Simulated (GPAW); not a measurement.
# O K-edge XANES of O on a C site in NbRu3C

What would an atomic-resolution core-loss or X-ray measurement see at and around this defect? System: O on a C site in NbRu3C.

Calculated with GPAW 26.7.0; X-ray absorption from dipole matrix elements to empty bands, plane-wave PAW PBE.

### Step 1. The starting structure

The cell holds 20 atoms: 12 Ru, 4 Nb, 1 O and 3 C. Its edges and angles: a = 7.041 Å, b = 7.041 Å, c = 7.041 Å, α = 70.5°, β = 70.5°, γ = 109.5°. It derives from NbRu3C. O on a C site, neutral, in a 20-site supercell of NbRu3C.

Structure file:

```cif
data_structure
_symmetry_space_group_name_H-M 'P 1'
_symmetry_Int_Tables_number 1
_cell_length_a 7.0410
_cell_length_b 7.0410
_cell_length_c 7.0410
_cell_angle_alpha 70.529
_cell_angle_beta 70.529
_cell_angle_gamma 109.471
_cell_volume 268.71
loop_
_atom_site_label
_atom_site_type_symbol
_atom_site_fract_x
_atom_site_fract_y
_atom_site_fract_z
_atom_site_occupancy
Ru1 Ru 0.50000 0.25000 0.75000 1
Ru2 Ru 0.00000 0.75000 0.75000 1
Ru3 Ru 0.50000 0.75000 0.25000 1
Ru4 Ru 0.00000 0.25000 0.25000 1
Ru5 Ru 0.25000 0.75000 0.00000 1
Ru6 Ru 0.75000 0.25000 0.00000 1
Ru7 Ru 0.25000 0.25000 0.50000 1
Ru8 Ru 0.75000 0.75000 0.50000 1
Ru9 Ru 0.25000 0.00000 0.25000 1
Ru10 Ru 0.75000 0.50000 0.25000 1
Ru11 Ru 0.25000 0.50000 0.75000 1
Ru12 Ru 0.75000 0.00000 0.75000 1
Nb13 Nb 0.00000 0.00000 0.00000 1
Nb14 Nb 0.50000 0.50000 0.00000 1
Nb15 Nb 0.00000 0.50000 0.50000 1
Nb16 Nb 0.50000 0.00000 0.50000 1
O17 O 0.50000 0.00000 0.00000 1
C18 C 0.00000 0.50000 0.00000 1
C19 C 0.50000 0.50000 0.50000 1
C20 C 0.00000 0.00000 0.50000 1
```

### Step 2. Relaxation

Bond lengths around the absorber set the edge shape, so the atoms are relaxed before any spectrum.

relax.py reads:

```python
import numpy as np
from ase import Atoms
from ase.parallel import parprint, paropen
from gpaw import GPAW, PW, FermiDirac, Mixer, MixerDif, setup_paths
from ase.optimize import BFGS

atoms = Atoms('Ru12Nb4OC3',
    cell=[[4.065138, 4.065138, 4.065138],
     [-4.065138, 4.065138, -4.065138],
     [-4.065138, 4.065138, 4.065138]],
    scaled_positions=[[0.5, 0.25, 0.75],
     [0, 0.75, 0.75],
     [0.5, 0.75, 0.25],
     [0, 0.25, 0.25],
     [0.25, 0.75, 0],
     [0.75, 0.25, 0],
     [0.25, 0.25, 0.5],
     [0.75, 0.75, 0.5],
     [0.25, 0, 0.25],
     [0.75, 0.5, 0.25],
     [0.25, 0.5, 0.75],
     [0.75, 0, 0.75],
     [0, 0, 0],
     [0.5, 0.5, 0],
     [0, 0.5, 0.5],
     [0.5, 0, 0.5],
     [0.5, 0, 0],
     [0, 0.5, 0],
     [0.5, 0.5, 0.5],
     [0, 0, 0.5]],
    pbc=True)
atoms.calc = GPAW(legacy_gpaw=True, mode=PW(450, force_complex_dtype=True), xc='PBE', setups={},
    kpts={'size': (3, 3, 3), 'gamma': True}, occupations=FermiDirac(0.08),
    charge=0, mixer=Mixer(0.1, 5, 50), maxiter=150,
    convergence={'density': 0.0001, 'eigenstates': 1e-6}, txt='relax.txt')
steps = []
opt = BFGS(atoms, logfile='-')
opt.attach(lambda: steps.append([atoms.get_potential_energy(), float(np.linalg.norm(atoms.get_forces(), axis=1).max())]))
done = opt.run(fmax=0.06, steps=35)
out = dict(done=bool(done), steps=steps, frac=atoms.get_scaled_positions().tolist())
import json
with paropen('out.json', 'w') as f:
    json.dump(out, f)
```

Run with:

```sh
$ OMP_NUM_THREADS=1 mpirun -n 4 gpaw python relax.py
```

Numbers of over 12 decimals in the logs are rounded to 6 here.

The program printed:

```text
Input parameters:
  convergence: {density: 0.0001,
                eigenstates: 1e-06}
  kpts: {gamma: True,
         size: (3, 3, 3)}
  maxiter: 150
  mixer: {backend: pulay,
          beta: 0.1,
          method: separate,
          nmaxold: 5,
          weight: 50}
  mode: {ecut: 450.000000,
         force_complex_dtype: True,
         name: pw}
  occupations: {fixmagmom: False,
                name: fermi-dirac,
[...]
1   131     12.50609    0.74777
  1   132     12.78768    0.03474

Fermi level: 12.46484

No gap
No difference between direct/indirect transitions

Forces in eV/Ang:
[...]
18 C     0.00000    0.00000    0.00000
 19 C     0.00000    0.00000    0.00000
Step     Time          Energy          fmax
BFGS:    0 00:36:00     -186.904638        1.712564
BFGS:    1 00:36:39     -187.100389        0.938534
BFGS:    2 00:37:20     -187.186427        0.020125
[key lines of the parts left out:]
Converged after 11 iterations.
Dipole moment: (0.000000, -0.000000, 0.000000) |e|*Ang
Free energy:   -187.186427
```

The job ended after 2.5 min (4 MPI ranks of Arm Neoverse V2, shared host; peak memory 0.35 GiB).

In 2 steps the energy fell by 266 meV (energies extrapolated to zero smearing) and the largest force to 0.020 eV/Å. Atom 5 (Ru; the text counts from 1, the script from 0) is among those that moved most, by 0.05 Å.

### Step 3. The field without a hole

A plain self-consistent run shows whether there is a gap, which decides the set-up of the core-hole run.

scf.py reads:

```python
import numpy as np
from ase import Atoms
from ase.parallel import parprint, paropen
from gpaw import GPAW, PW, FermiDirac, Mixer, MixerDif, setup_paths
from gpaw.test import gen
setup_paths.insert(0, '.')
gen('O', name='nch1s', xcname='PBE', corehole=(1, 0, 0), write_xml=True)
from gpaw.mpi import world
world.barrier()

atoms = Atoms('Ru12Nb4OC3',
    cell=[[4.065138, 4.065138, 4.065138],
     [-4.065138, 4.065138, -4.065138],
     [-4.065138, 4.065138, 4.065138]],
    scaled_positions=[[0.4999999, 0.2566578, 0.7433422],
     [0, 0.7500001, 0.7500001],
     [0.5000001, 0.7433422, 0.2566578],
     [0, 0.2499999, 0.2499999],
     [0.2433421, 0.7433422, 0],
     [0.7566579, 0.2566578, 0],
     [0.2499999, 0.2499999, 0.5000001],
     [0.7500001, 0.7500001, 0.4999999],
     [0.2433421, 0, 0.2566578],
     [0.7500001, 0.5000001, 0.2499999],
     [0.2499999, 0.4999999, 0.7500001],
     [0.7566579, 0, 0.7433422],
     [0, 0, 0],
     [0.5, 0.5, 0],
     [0, 0.5, 0.5],
     [0.5, 0, 0.5],
     [0.5, 0, 0],
     [0, 0.5, 0],
     [0.5, 0.5, 0.5],
     [0, 0, 0.5]],
    pbc=True)
atoms.calc = calc = GPAW(legacy_gpaw=True, mode=PW(450, force_complex_dtype=True), xc='PBE', setups={16: 'nch1s'},
    kpts={'size': (5, 5, 5), 'gamma': True}, occupations=FermiDirac(0.05),
    charge=0, mixer=Mixer(0.1, 5, 50), maxiter=150,
    convergence={'density': 0.0001, 'eigenstates': 1e-6}, txt='scf.txt')
energy = atoms.get_potential_energy() + calc.get_reference_energy()
ef = calc.get_fermi_level()
out = dict(energy=energy, fermi=ef, forces=atoms.get_forces().tolist())
parprint(f'all-electron energy {energy:.4f} eV, Fermi level {ef:.4f} eV')
ev = np.array([[calc.get_eigenvalues(k, s) for k in range(len(calc.get_ibz_k_points()))] for s in range(calc.get_number_of_spins())])
out['homo'], out['lumo'], out['counts'] = ev[ev < ef].max(), ev[ev > ef].min(), sorted(set((ev < ef).sum((0, 2)).tolist()))
out['filled'] = (ev[:, 0] < ef).sum(1).tolist()
import json
with paropen('out.json', 'w') as f:
    json.dump(out, f)
```

Run with:

```sh
$ OMP_NUM_THREADS=1 mpirun -n 4 gpaw python scf.py
```

The program printed:

```text
Input parameters:
  convergence: {density: 0.0001,
                eigenstates: 1e-06}
  kpts: {gamma: True,
         size: (5, 5, 5)}
  maxiter: 150
  mixer: {backend: pulay,
          beta: 0.1,
          method: separate,
          nmaxold: 5,
          weight: 50}
  mode: {ecut: 450.000000,
         force_complex_dtype: True,
         name: pw}
  occupations: {fixmagmom: False,
                name: fermi-dirac,
                width: 0.05}
  setups: {16: nch1s}
  xc: PBE

Initialize ...

[... PAW data sets ...]

Reference energy: -1899689.827713  # eV

Spin-paired calculation

[... convergence settings ...]
Symmetries present (total): 4
  [... symmetry matrices ...]

125 k-points: 5 x 5 x 5 Monkhorst-Pack grid
39 k-points in the irreducible part of the Brillouin zone
       k-points in crystal coordinates                weights
   0:     0.00000000    0.00000000    0.00000000          1/125
   1:     0.00000000    0.20000000   -0.20000000          2/125
   2:     0.00000000    0.20000000    0.00000000          4/125
   3:     0.00000000    0.20000000    0.20000000          2/125
   4:     0.00000000    0.40000000   -0.40000000          2/125
   5:     0.00000000    0.40000000   -0.20000000          4/125
   6:     0.00000000    0.40000000    0.00000000          4/125
   7:     0.00000000    0.40000000    0.20000000          4/125
   8:     0.00000000    0.40000000    0.40000000          2/125
   9:     0.20000000   -0.40000000    0.40000000          2/125
          ...
  38:     0.40000000    0.40000000    0.40000000          4/125

Wave functions: Plane wave expansion
  Cutoff energy: 450.000 eV
  Number of coefficients (min, max): 5775, 5847
  Pulay-stress correction: 0.000000 eV/Ang^3 (de/decut=0.000000)
  Using FFTW library
  Wavefunction extrapolation:
    Improved wavefunction reuse through dual PAW basis

Occupation numbers: Fermi-Dirac:
  width: 0.0500  # eV

Eigensolver
   Davidson(niter=2)

Densities:
  Coarse grid: 35*35*35 grid
  Fine grid: 70*70*70 grid
  Total Charge: 0.000000

Density mixing:
  Method: separate
  Backend: pulay
  Linear mixing parameter: 0.1
  old densities: 5
  Width of damping distribution: 1.1
  Damping of long wavelength oscillations: 50

[... Hamiltonian set-up ...]
Number of atoms: 20
Number of atomic orbitals: 224
Number of bands in calculation: 162
Number of valence electrons: 262
Bands to converge: occupied

... initialized

Initializing position-dependent things.

Density initialized from atomic densities
Creating initial wave functions:
  162 bands from LCAO basis set

                          Ru

                     Ru
                         Nb
                      Ru
                Ru   C    Ru
                   Ru         Ru
           Ru     C  RuRu   O

              Nb         Nb
                  Ru
                   Ru Nb
                  C

Atomic positions and initial magnetic moments

Positions:
   0 Ru    -2.032569    6.097707    4.011008    ( 0.0000,  0.0000,  0.0000)
   1 Ru    -6.097708    6.097708    0.000000    ( 0.0000,  0.0000,  0.0000)
   2 Ru    -2.032569    6.097707    0.054130    ( 0.0000,  0.0000,  0.0000)
   3 Ru    -2.032568    2.032568   -0.000000    ( 0.0000,  0.0000,  0.0000)
   4 Ru    -2.032569    4.011008   -2.032569    ( 0.0000,  0.0000,  0.0000)
   5 Ru     2.032569    4.119268    2.032569    ( 0.0000,  0.0000,  0.0000)
   6 Ru    -2.032569    4.065138    2.032569    ( 0.0000,  0.0000,  0.0000)
[...]
17 C     -2.032569    2.032569   -2.032569    ( 0.0000,  0.0000,  0.0000)
  18 C     -2.032569    6.097707    2.032569    ( 0.0000,  0.0000,  0.0000)
  19 C     -2.032569    2.032569    2.032569    ( 0.0000,  0.0000,  0.0000)

Unit cell:
           periodic     x           y           z      points  spacing
  1. axis:    yes    4.065138    4.065138    4.065138    35     0.1643
  2. axis:    yes   -4.065138    4.065138   -4.065138    35     0.1643
  3. axis:    yes   -4.065138    4.065138    4.065138    35     0.1643

  Lengths:   7.041026   7.041026   7.041026
  Angles:   70.528779  70.528779 109.471221

Effective grid spacing dv^(1/3) = 0.1844

iter:   1  -206.448480
iter:   2  -197.197465   -1.11  -1.19
iter:   3  -188.772842   -0.47  -1.27
iter:   4  -187.683467   -1.84  -1.64
iter:   5  -187.570178   -1.73  -1.68
iter:   6  -187.257129   -1.51  -1.73
iter:   7  -187.050688   -2.80  -2.28
iter:   8  -187.098157   -2.60  -2.29
iter:   9  -187.046435c  -3.05  -2.28
iter:  10  -187.046891c  -3.60  -3.00
iter:  11  -187.045767c  -4.67  -3.25
iter:  12  -187.045723c  -5.87  -3.53
iter:  13  -187.045697c  -5.37  -3.59
iter:  14  -187.045701c  -6.23c -3.89
iter:  15  -187.045708c  -6.91c -4.06c

Converged after 15 iterations.

Dipole moment: (0.000000, -0.000000, 0.000000) |e|*Ang

Energy contributions relative to reference atoms: (reference = -1899689.827713)

Kinetic:         -9.978988
Potential:      -52.267201
External:        +0.000000
XC:            -121.566420
Entropy (-ST):   -0.142999
Local:           -3.161599
SIC:             +0.000000
--------------------------
Free energy:   -187.117208
Extrapolated:  -187.045708

Showing only first 2 kpts
 Kpt  Band  Eigenvalues  Occupancy
  0   129     11.76689    2.00000
  0   130     12.75843    0.00896
  0   131     12.95451    0.00018
  0   132     12.95451    0.00018

  1   129     12.35592    1.86763
  1   130     12.36580    1.84103
  1   131     12.51466    0.74202
  1   132     12.54030    0.52203

Fermi level: 12.48826

No gap
No difference between direct/indirect transitions

Forces in eV/Ang:
  0 Ru   -0.00000   -0.00000   -0.09061
  1 Ru   -0.00002    0.00002    0.00000
  2 Ru    0.00000    0.00000    0.09061
  3 Ru    0.00002   -0.00002    0.00000
  4 Ru   -0.00002   -0.09060   -0.00000
  5 Ru    0.00002    0.09060    0.00000
  6 Ru    0.00002   -0.00004    0.00001
[...]
17 C     0.00000    0.00000    0.00000
 18 C    -0.00000   -0.00000    0.00000
 19 C     0.00000    0.00000   -0.00000
Scalar-relativistic atomic PBE calculation for O (Oxygen, Z=8)
Core hole in 1s state (1s occupation: 2.0)
300 radial gridpoints.
|------------------------------------------------|
|------------------------------------------------|
[... the atom generator's iteration count ...]

Energy contributions:
-------------------------
Kinetic:      +74.889487
XC:            -8.275248
Potential:   -141.614183
-------------------------
Total:        -74.999944

state      eigenvalue         ekin         rmax
-----------------------------------------------
1s^2.0 :   -18.913699    29.145489        0.129
2s^2.0 :    -0.880545     3.220963        0.871
2p^4.0 :    -0.331818     2.539146        0.819
-----------------------------------------------
(units: Bohr and Hartree)

Generating PAW setup
Kinetic energy of the core from tauc = 58.337696
Cutoffs:
rc(s)=1.300
rc(p)=1.130
rc(d)=1.170
rc(vbar)=1.300
rc(comp)=1.260
rc(nct)=1.300

Kinetic energy of the core states: 58.290978
Charge: 0.0
Core electrons: 2.0
Valence electrons: 6.0
Pseudo-core charge: 0.000736
Shape function alpha=6.299
Pseudo-electron charge 5.680117
state    eigenvalue         norm
--------------------------------
2s(2) :    -0.880545     1.081993
*s    :     0.119455
2p(4) :    -0.331818     0.878848
*p    :     0.668182
*d    :     0.000000
--------------------------------

Diagonalizing with gridspacing h=0.050

state   all-electron     PAW
-------------------------------
2s:      -0.880545    -0.881653
2p:      -0.331818    -0.335594
*d:                    0.049820
*f:                    0.077145
-------------------------------
all-electron energy -1899876.8734 eV, Fermi level 12.4883 eV
```

Wall time 6.7 min (4 MPI ranks); peak memory 0.63 GiB.

The mesh shows no gap, so the system is treated as a metal and the core electron is put at the Fermi level (neutral cell).

### Step 4. Reference energy of the cell

The photon energy needs a difference of total energies, so the cell and mesh of the coming hole run are first run without a hole.

scf.py: that of step 3 with these lines changed.

```diff
@@ -36,3 +36,3 @@
 atoms.calc = calc = GPAW(legacy_gpaw=True, mode=PW(450, force_complex_dtype=True), xc='PBE', setups={16: 'nch1s'},
-    kpts={'size': (5, 5, 5), 'gamma': True}, occupations=FermiDirac(0.05),
+    kpts={'size': (3, 3, 3), 'gamma': True}, occupations=FermiDirac(0.1),
     charge=0, mixer=Mixer(0.1, 5, 50), maxiter=150,
```

The program printed:

```text
Input parameters:
  convergence: {density: 0.0001,
                eigenstates: 1e-06}
  kpts: {gamma: True,
         size: (3, 3, 3)}
  maxiter: 150
  mixer: {backend: pulay,
          beta: 0.1,
          method: separate,
          nmaxold: 5,
          weight: 50}
  mode: {ecut: 450.000000,
         force_complex_dtype: True,
         name: pw}
  occupations: {fixmagmom: False,
                name: fermi-dirac,
[...]
2s(2) :    -0.880545     1.081993
*s    :     0.119455
2p(4) :    -0.331818     0.878848
*p    :     0.668182
*d    :     0.000000
--------------------------------

Diagonalizing with gridspacing h=0.050

state   all-electron     PAW
-------------------------------
2s:      -0.880545    -0.881653
2p:      -0.331818    -0.335594
*d:                    0.049820
*f:                    0.077145
-------------------------------
all-electron energy -1899876.8364 eV, Fermi level 12.4698 eV
[key lines of the parts left out:]
Converged after 14 iterations.
Dipole moment: (0.000000, -0.000000, 0.000000) |e|*Ang
Free energy:   -187.293114
Fermi level: 12.46977
```

Wall time 1.8 min (4 MPI ranks); peak memory 0.36 GiB; 7.1 min of CPU time.

Reference energy: -1899876.836 eV with the cores included.

[end of part 1 of 3]

[Banner, clock and machine lines of the logs are left out without a mark of their own.]

[Logs are printed without paths, hosts, clocks, repeated set-up lines and the standing remarks that a program may print on its own settings, such as how far it seeks lower states.]

[Hosts, paths, dates, database ids (printed as entryN), source tags and the programs' standing remarks are cut or masked in the printed files.]

[Lists of maxima count a maximum above −3 eV only where it reaches 4 % of the highest in the window and stands out from its surroundings by 2 % of it (1.5 % where it reaches 55 %); shoulders and weaker maxima are passed over, and of the rest the first, up to two pre-edge ones and the few strongest are named.]
